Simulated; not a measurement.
# What Li2HN (R3m) distorts into

Which phase does Li2HN (R3m) fall into along its unstable mode, and how much energy does it gain?

Main program and level: unnamed code; DFT LDA, scalar-relativistic, plane waves, PAW; PAW set soft_1.

This is a report of a sequence of runs, with most program output left out.

## (1) Set-up

The structure is trigonal, space group R3m (No. 160). Conventional cell: a = 3.498 Å, b = 3.498 Å, c = 8.786 Å, α = 90.00°, β = 90.00°, γ = 120.00°. Li has 1 H at 1.70 Å and 3 N at 2.03 Å nearest. Li has 4 N at 2.00 to 2.22 Å and 3 H at 2.02 Å nearest. Nearest to H lie 1 N at 1.03 Å and 4 Li at 1.70 to 2.02 Å. Nearest to N lie 1 H at 1.03 Å and 7 Li at 2.00 to 2.22 Å. Farther neighbours and most contacts between anions are not listed.

Coordinates:

```cif
data_structure
_symmetry_space_group_name_H-M 'P 1'
_symmetry_Int_Tables_number 1
_cell_length_a 3.5575
_cell_length_b 3.5575
_cell_length_c 3.5575
_cell_angle_alpha 58.894
_cell_angle_beta 58.894
_cell_angle_gamma 58.894
_cell_volume 31.03
loop_
_atom_site_label
_atom_site_type_symbol
_atom_site_fract_x
_atom_site_fract_y
_atom_site_fract_z
_atom_site_occupancy
Li1 Li 0.28367 0.28367 0.28367 1
Li2 Li 0.74557 0.74557 0.74557 1
H3 H 0.09042 0.09042 0.09042 1
N4 N 0.97334 0.97334 0.97334 1
```

## (2) The dispersion

The cell comes from relaxations at this level that are not shown. Stability and thermal properties need the whole zone. Linear response on a 3×3×3 q mesh gives force constants as far as a supercell of that size would, and the tensors from the zone-centre run are typed in so that the long-range dipole term is interpolated apart.

Input file input.yaml:

```yaml
crystal:
  lattice:
    - [1.7489187373, 1.0097387038, 2.928737337]
    - [-1.7489187373, 1.0097387038, 2.928737337]
    - [0.0, -2.0194774076, 2.928737337]
  atoms:
    - { symbol: Li, position: [0.2836657186, 0.2836657186, 0.2836657186] }
    - { symbol: Li, position: [0.7455720293, 0.7455720293, 0.7455720293] }
    - { symbol: H, position: [0.0904238039, 0.0904238039, 0.0904238039] }
    - { symbol: "N", position: [0.9733374482, 0.9733374482, 0.9733374482] }
kpoints:
  mp_grid: { grid: [9, 9, 9] }
hamiltonian:
  xc: lda
  pseudopotentials: { kind: paw, paw: { folder: soft_1 }, xc_functional: pbe }
scf:
  occupations: { method: fixed }
output:
  eigenvalues: true
phonons:
  method: dfpt
  qmesh: [3, 3, 3]
  temperatures: { t_max: 1000, t_step: 50 }
  qpath:
    path:
      - [[0.0, 0.0, 0.0], [-0.5, -0.5, -0.5], [-0.5, -0.24591058, -0.75408942]]
      - [[-0.24591058, 0.24591058, -0.5], [0.0, 0.0, -0.5], [0.0, 0.0, 0.0], [0.0, 0.37295529, -0.37295529]]
      - [[-0.37295529, 0.0, -0.62704471], [-0.5, 0.0, -0.5], [0.0, 0.0, 0.0]]
    npoints: 10
  non_analytic_term:
    high_frequency_dielectric_tensor: [[3.5187, 0.0, 0.0], [0.0, 3.5187, 0.0], [0.0, 0.0, 3.8385]]
    born_effective_charges:
      - { species: Li, tensor: [[0.7507, 0.0, 0.0], [0.0, 0.7507, 0.0], [0.0, 0.0, 1.0412]] }
      - { species: Li, tensor: [[0.8714, 0.0, 0.0], [0.0, 0.8714, 0.0], [0.0, 0.0, 1.0262]] }
      - { species: H, tensor: [[0.2517, 0.0, 0.0], [0.0, 0.2517, 0.0], [0.0, 0.0, -0.3418]] }
      - { species: "N", tensor: [[-1.8737, 0.0, 0.0], [0.0, -1.8737, 0.0], [0.0, 0.0, -1.7256]] }
    source: "zone-centre run at this cell"
```

Command:

```sh
> dft run input.yaml --threads 4 --pin off --max-ram 10240MiB --backend cpu --events-out ev --progress --plain --runs-dir out
```

The job ended after 85 s (4 threads of Intel Xeon Platinum 8375C at 2.90GHz (Ice Lake), shared host; peak memory 1 GiB).

This step gave:

```yaml
gap_on_the_k_mesh: 2.893 eV
volume_per_atom: 7.758 Å³
sum_rule_residual_before_enforcement: 8.65e-5 eV/Å²
lowest_frequency_on_the_path: -503.8 cm⁻¹
point_group: 3m
highest_frequency_on_the_path_or_at_a_solved_wavevector: 3461 cm⁻¹
highest_optical_mode_at_the_zone_centre_no_lo_to_term: 3449 cm⁻¹
lowest_optical_zone_centre_mode: -363.6 cm⁻¹
lowest_mode_on_the_q_mesh_acoustic_modes_at_gamma_apart: -473.9 cm⁻¹
```

Frequencies (cm⁻¹) solved at each irreducible wavevector; negative means imaginary. Frequencies by wavevector, by row:

| q in reciprocal lattice units | star | mode 1 | mode 2 | mode 3 | mode 4 | mode 10 | mode 11 | mode 12 |
| --- | --- | --- | --- | --- | --- | --- | --- | --- |
| 0 0 0 | 1 | -363.6 | -363.6 | 0 | 0 | 551.8 | 551.8 | 3449 |
| 0 0 0.3333 | 6 | -380.1 | -368.6 | 195.9 | 247.9 | 548.7 | 599.4 | 3452 |
| 0 0.3333 0.3333 | 6 | -473.9 | -295.2 | 173 | 199.7 | 591.3 | 688.4 | 3455 |
| 0 0.3333 -0.3333 | 6 | -468 | -289.8 | 213.3 | 267.3 | 574.3 | 660.9 | 3455 |
| 0.3333 0.3333 0.3333 | 2 | -443.7 | -443.7 | 144 | 144 | 530 | 581 | 3459 |
| 0.3333 0.3333 -0.3333 | 6 | -459.4 | -400.1 | 229.2 | 246.3 | 577 | 613.2 | 3458 |

Interpolated from a 3×3×3 q mesh, with the LO-TO term (at Γ the limit along the path; where Γ stands inside the path, tables give the limit on arrival). The phonon branches at the labelled points (cm⁻¹):

```csv
point,branch 1,branch 2,branch 3,branch 4,branch 9,branch 10,branch 11,branch 12
Γ,-364,-364,0,0,552,552,658,3452
halfway,-425,-425,127,127,536,536,608,3457
T,-458,-458,156,156,528,528,544,3461
halfway,-470,-426,193,247,527,582,589,3460
H2,-483,-326,190,259,511,609,642,3457
jump to H0,-483,-326,190,259,511,609,642,3457
halfway,-452,-310,222,264,510,583,632,3454
L,-396,-388,220,288,533,549,577,3453
halfway,-373,-343,169,204,537,550,612,3451
Γ,-364,-280,0,0,535,552,622,3449
halfway,-390,-314,153,244,539,588,595,3451
S0,-485,-282,216,249,514,581,681,3456
jump to S2,-485,-282,216,249,514,581,681,3456
halfway,-500,-279,204,236,519,590,708,3457
F,-504,-281,206,220,521,593,718,3457
halfway,-441,-304,136,159,517,586,660,3453
Γ,-364,-307,0,0,542,552,631,3450
```

Symmetry leaves 6 wavevectors to solve. The lowest mode among them, the acoustic zeros apart, lies at q = (0, 0.333, 0.333) and is imaginary, 473.9i cm⁻¹, so the energy falls along it. Between them the interpolated path dips to 504i cm⁻¹.

## (3) The mode frozen in, largest atomic shift 0 Å

The mode followed lies at q = (0, 0.333, -0.333) with frequency 468.0i cm⁻¹, one of the unstable modes though not the softest. At small amplitude the distorted cell has space group no. 8 by a symmetry search on the positions. The undistorted cell that holds it gives the zero of energy on the same k mesh.

System of this step: Li2HN. Symmetry: R3m, No. 160, trigonal system. The conventional cell has a = 3.498 Å, b = 3.498 Å, c = 8.786 Å, α = 90.00°, β = 90.00°, γ = 120.00°. Li has 1 H at 1.70 Å and 3 N at 2.03 Å nearest. Nearest to Li lie 4 N at 2.00 to 2.22 Å and 3 H at 2.02 Å. H has 1 N at 1.03 Å and 4 Li at 1.70 to 2.02 Å nearest. Nearest to N lie 1 H at 1.03 Å and 7 Li at 2.00 to 2.22 Å. Farther neighbours and most contacts between anions are not listed.

Input file input.yaml:

```yaml
crystal:
  lattice:
    - [-1.7489187373, -1.0097387038, -2.928737337]
    - [-3.4978374746, -2.0194774076, 2.928737337]
    - [-5.246756212, 3.0292161113, 0.0]
  atoms:
    - { symbol: Li, position: [0.0993352294, 0.9503323853, 0.6666666667] }
    - { symbol: Li, position: [0.766001896, 0.616999052, 0.3333333333] }
    - { symbol: Li, position: [0.4326685627, 0.2836657186, 0.0] }
    - { symbol: Li, position: [0.175522608, 0.412238696, 0.6666666667] }
    - { symbol: Li, position: [0.8421892747, 0.0789053626, 0.3333333333] }
    - { symbol: Li, position: [0.5088559414, 0.7455720293, 0.0] }
    - { symbol: H, position: [0.485819059, 0.7570904705, 0.6666666667] }
    - { symbol: H, position: [0.1524857256, 0.4237571372, 0.3333333333] }
    - { symbol: H, position: [0.8191523923, 0.0904238039, 1.0] }
    - { symbol: "N", position: [0.7199917703, 0.6400041149, 0.6666666667] }
    - { symbol: "N", position: [0.3866584369, 0.3066707815, 0.3333333333] }
    - { symbol: "N", position: [0.0533251036, 0.9733374482, 0.0] }
kpoints:
  mp_grid: { grid: [6, 6, 6] }
hamiltonian:
  xc: lda
  pseudopotentials: { kind: paw, paw: { folder: soft_1 }, xc_functional: pbe }
scf:
  occupations: { method: gaussian, width: 0.02 }
output:
  forces: true
  stress: true
  eigenvalues: true
```

Run time: 2.7 s. Hardware: 4 threads; peak memory 0.64 GiB; 10 s of CPU time.

A gap read on the k-mesh alone can miss the band edges.

This step gave:

```yaml
pressure: 2.66e-4 GPa
gap_on_the_k_mesh: 2.825 eV
energy_from_the_undistorted_cell: 0 meV/atom
```

At this level the gap is 2.82 eV on the k-mesh of the self-consistent run, which can miss the band edges.

## (4) The mode frozen in, largest atomic shift 0.22 Å

The atoms are moved along the unstable eigenvector, the largest shift by 0.22 Å, with the cell fixed.

Input file input.yaml:

```yaml
crystal:
  lattice:
    - [-1.7489187373, -1.0097387038, -2.928737337]
    - [-3.4978374746, -2.0194774076, 2.928737337]
    - [-5.246756212, 3.0292161113, 0.0]
  atoms:
    - { symbol: Li, position: [0.1014171233, 0.9508855937, 0.6630294809] }
    - { symbol: Li, position: [0.7654753122, 0.6195298845, 0.3333332813] }
    - { symbol: Li, position: [0.4311132335, 0.2805817696, 0.0036372378] }
    - { symbol: Li, position: [0.1815236183, 0.4169683983, 0.6621959821] }
    - { symbol: Li, position: [0.8346578592, 0.0739166007, 0.3333332694] }
    - { symbol: Li, position: [0.5103860734, 0.745830908, 0.0044707486] }
    - { symbol: H, position: [0.473770359, 0.7434535092, 0.7077050794] }
    - { symbol: H, position: [0.1355441682, 0.4099921496, 0.3333339204] }
    - { symbol: H, position: [0.8481422126, 0.1178252581, 0.958962489] }
    - { symbol: "N", position: [0.7212019965, 0.6396466293, 0.6649124217] }
    - { symbol: "N", position: [0.3859922322, 0.3091400469, 0.3333333082] }
    - { symbol: "N", position: [0.052781058, 0.971225758, 0.0017542701] }
kpoints:
  mp_grid: { grid: [6, 6, 6] }
hamiltonian:
  xc: lda
  pseudopotentials: { kind: paw, paw: { folder: soft_1 }, xc_functional: pbe }
scf:
  occupations: { method: gaussian, width: 0.02 }
output:
  forces: true
  stress: true
  eigenvalues: true
```

It took 2.7 s on 4 threads; peak memory 0.64 GiB; 10 s of CPU time.

Numbers from this step:

```
pressure                         : -1.085 GPa
gap on the k-mesh                : 2.783 eV
energy from the undistorted cell : -1.928 meV/atom
```

The energy, extrapolated to zero smearing, is -1.93 meV/atom against the undistorted cell.

The run ends at a pressure of -1.09 GPa, with forces up to 0.85 eV/Å.

## (5) Energy along the mode, all amplitudes (two of the runs are shown above)

An imaginary frequency means negative curvature, so the energy should fall and then rise again as anharmonic terms take over.

This step gave:

| Quantity | Value |
| --- | --- |
| depth at the lowest point sampled | 1.928 meV/atom |
| largest atomic shift at that point | 0.22 Å |

The energy from the parent by largest shift of an atom, one sign:

| largest shift of an atom, one sign (Å) | energy from the parent (meV/atom) |
| --- | --- |
| 0.000 | 0 |
| 0.040 | -0.15 |
| 0.080 | -0.558 |
| 0.140 | -1.40 |
| 0.220 | -1.93 |
| 0.320 | 1.21 |
| 0.450 | 18.0 |

Displacement at unit largest shift by atom:

```
atom  x (Å)  y (Å)  z (Å)  size
 Li1   0.06  -0.07  -0.02  0.09
 Li2  -0.04  -0.02   0.04  0.06
 Li3  -0.03   0.09  -0.02  0.09
 Li4  -0.02  -0.13  -0.02  0.14
 Li5   0.14   0.08   0.03  0.16
 Li6  -0.12   0.05  -0.02  0.13
  H7  -0.67   0.75  -0.02  1.00
  H8   0.35   0.20   0.04  0.41
  H9   0.31  -0.95  -0.02  1.00
 N10   0.04  -0.03  -0.02  0.05
 N11  -0.03  -0.02   0.04  0.06
 N12   0.00   0.05  -0.02  0.05
```

The lowest of the steps tried is at 0.22 Å, 1.93 meV/atom below the parent; the bottom of the well need not coincide with a step.

## (6) Relaxation from the frozen mode

Starting from the lowest point found, all atoms and the cell are let go, so that strain and other modes of the same symmetry can join in.

input.yaml: that of step 4 with these lines changed.

```diff
@@ -24,3 +24,3 @@
 scf:
-  occupations: { method: gaussian, width: 0.02 }
+  occupations: { method: fixed }
 output:
@@ -29 +29,6 @@
   eigenvalues: true
+relax:
+  adjacent_minimum: "off"
+  f_tol: 0.002
+  max_steps: 120
+  cell: { stress_tol: 0.03 }
```

The job ended after 49 s (4 threads; peak memory 0.68 GiB; 3.1 min of CPU time).

Step by step:

```csv
step,energy less that of the first step (eV),largest force component (eV/Å),pressure (GPa),volume (Å³)
1,0.0000,0.8437,-1.09,93.10
2,-0.0410,0.3509,-0.47,92.95
3,-0.1065,0.3090,0.28,92.54
4,-0.2690,0.6399,-0.62,91.89
5,-0.4909,0.6416,-0.88,90.28
6,-0.6076,0.0376,-0.11,89.38
7,-0.6107,0.0148,-0.05,89.13
8,-0.6111,0.0091,-0.03,89.06
9,-0.6113,0.0020,-0.01,89.00
10,-0.6113,0.0010,0.00,88.99
11,-0.6114,0.0010,0.00,88.99
12*,-0.6089,0.0010,-0.05,88.99
13,-0.6092,0.0084,-0.01,88.89
14,-0.6093,0.0006,0.00,88.85
15,-0.6093,0.0008,0.00,88.84
16*,-0.6092,0.0009,0.00,88.84
```

Relaxation steps marked * repeat the geometry before them on a plane-wave basis chosen anew for their cell, so energy and pressure can jump there.

The run keeps the 2 symmetry operations that it works with, so distortions that break them were not tested.

| cell as run | before | after | change |
| --- | --- | --- | --- |
| a (Å) | 3.557 | 3.340 | -6.1 % |
| b (Å) | 4.989 | 5.136 | +2.9 % |
| c (Å) | 6.058 | 6.017 | -0.7 % |
| α (°) | 66.12 | 64.74 | -2.1 % |
| β (°) | 73.51 | 73.89 | +0.5 % |
| γ (°) | 91.36 | 90.00 | -1.5 % |
| volume (Å³/atom) | 7.76 | 7.40 | -4.6 % |

The atoms that moved most (Å, as changes of fractional coordinates times the final cell):

```csv
atom,dx,dy,dz,length
H9,0.545,-0.279,-0.189,0.641
H7,0.031,0.611,-0.189,0.641
H8,0.302,0.174,0.018,0.349
N10,-0.105,-0.117,0.244,0.290
N12,-0.154,-0.032,0.244,0.290
Li3,-0.130,0.022,-0.257,0.289
Li1,-0.046,-0.124,-0.257,0.289
N11,-0.161,-0.093,0.159,0.245
```

Numbers from this step:

- pressure: -0.002111 GPa
- gap on the k-mesh: 2.431 eV
- volume per atom: 7.404 Å³

The distorted start has space group Cm; the relaxation ends in Imm2.

## (7) The new phase in its own primitive cell

The relaxed structure is symmetrised, reduced to its primitive cell and relaxed tightly, as its phonons need.

Input file input.yaml:

```yaml
crystal:
  lattice:
    - [-2.5677836544, 5.1795137875, 1.6699996466]
    - [2.5677836544, -5.1795137875, 1.6699996466]
    - [2.5677836544, 5.1795137875, -1.6699996466]
  atoms:
    - { symbol: Li, position: [0.1200177881, 0.2168307186, 0.4102227063] }
    - { symbol: Li, position: [0.5105164429, 0.2266374595, 0.7161210167] }
    - { symbol: Li, position: [0.8066080123, 0.2168307186, 0.0968129305] }
    - { symbol: Li, position: [0.1200177881, 0.7097950818, 0.9031870695] }
    - { symbol: Li, position: [0.5105164429, 0.7943954262, 0.2838789833] }
    - { symbol: Li, position: [0.8066080123, 0.7097950818, 0.5897772937] }
    - { symbol: H, position: [0.8972797239, 0.1604762722, 0.7368034517] }
    - { symbol: H, position: [0.2392308411, 0.2392308411, 0.0] }
    - { symbol: H, position: [0.4236728205, 0.1604762722, 0.2631965483] }
    - { symbol: "N", position: [0.6179028436, 0.9568466933, 0.6610561503] }
    - { symbol: "N", position: [0.9309981749, 0.9309981749, 0.0] }
    - { symbol: "N", position: [0.295790543, 0.9568466933, 0.3389438497] }
kpoints:
  mp_grid: { grid: [10, 10, 10] }
hamiltonian:
  xc: lda
  pseudopotentials: { kind: paw, paw: { folder: soft_1 }, xc_functional: pbe }
scf:
  occupations: { method: fixed }
output:
  forces: true
  stress: true
  eigenvalues: true
relax:
  adjacent_minimum: "off"
  f_tol: 0.001
  max_steps: 60
  cell: { stress_tol: 0.01 }
```

Elapsed: 39 s, on 4 threads; peak memory 0.85 GiB.

Little changed from the start: no atom moved by 0.005 Å and no cell edge by 0.1 %.

This step gave:

| Property | Result |
| --- | --- |
| pressure | -0.001719 GPa |
| gap on the k-mesh | 2.432 eV |
| volume per atom | 7.403 Å³ |
| direct gap on mesh | 3.230 eV |

The largest force component left is 0.80 meV/Å and the pressure is -0.002 GPa, within the tolerances set. The cell now holds 7.40 Å³/atom.

[end of part 1 of 2]

[Logs are printed without paths, hosts, clocks, repeated set-up lines and the standing remarks that a program may print on its own settings, such as how far it seeks lower states.]

[Hosts, paths, dates, database ids (printed as entryN), source tags and the programs' standing remarks are cut or masked in the printed files.]
